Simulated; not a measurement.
Rows from a G0W0 calculation on In2S3 (Imm2) (G0W0 on LDA, plane waves, PAW; PAW set soft_1; 6×6×6 mesh, 1060 empty bands, screening to 230 eV, PAW set soft_1 files), in eV. Spin-orbit coupling is left out.

```tsv
row	k	band	start	Σx	Σc at the solution	Vxc
A	(-0.500, -0.500, -0.500)	v1	5.032	-18.481	2.167	-15.458
B	(-0.500, -0.500, -0.500)	c1	6.946	-10.600	-4.090	-15.123
C	Γ	c1	5.652	-10.014	-3.438	-13.784
D	Γ	v1	4.963	-18.369	2.108	-15.417
E	(-0.500, -0.500, -0.500)	c2	7.283	-7.058	-3.986	-11.454
F	Γ	c2	7.777	-8.456	-4.375	-13.316
```

Question: Work out each quasiparticle level and how far it moved.

The quasiparticle equation reads E = start + Σx + Σc(E) − Vxc.

```tsv
row	E (eV)	shift (eV)
A	4.176	−0.857
B	7.379	+0.433
C	5.985	+0.333
D	4.119	−0.844
E	7.693	+0.410
F	8.262	+0.485
```

The gap over the computed points goes from 0.62 eV to 1.81 eV.

Limits: not at the basis limit; no spin-orbit coupling.

Measured cost: 22 min on 1 × NVIDIA H100 80GB HBM3 (shared by up to 6 runs) with 2 threads of AMD EPYC 7R13 (Zen 3), shared host (G0W0, LDA, In2S3, 5 atoms, k-mesh 6×6×6, cutoff 420 eV, 1060 empty bands, screening cutoff 230 eV, contour deformation).

[Paths, hosts, dates, memory and timing lines, banners, echoed tables and standing remarks are left out of the program output.]

[Logs are printed without paths, hosts, clocks, repeated set-up lines and the standing remarks that a program may print on its own settings, such as how far it seeks lower states.]

[Runs of the session that timed out or met a known fault of the program may be left out.]

[Cells called generated may have been cut or substituted from an entry of the Crystallography Open Database or the Materials Project.]

[Hosts, paths, dates, database ids (printed as entryN), source tags and the programs' standing remarks are cut or masked in the printed files.]
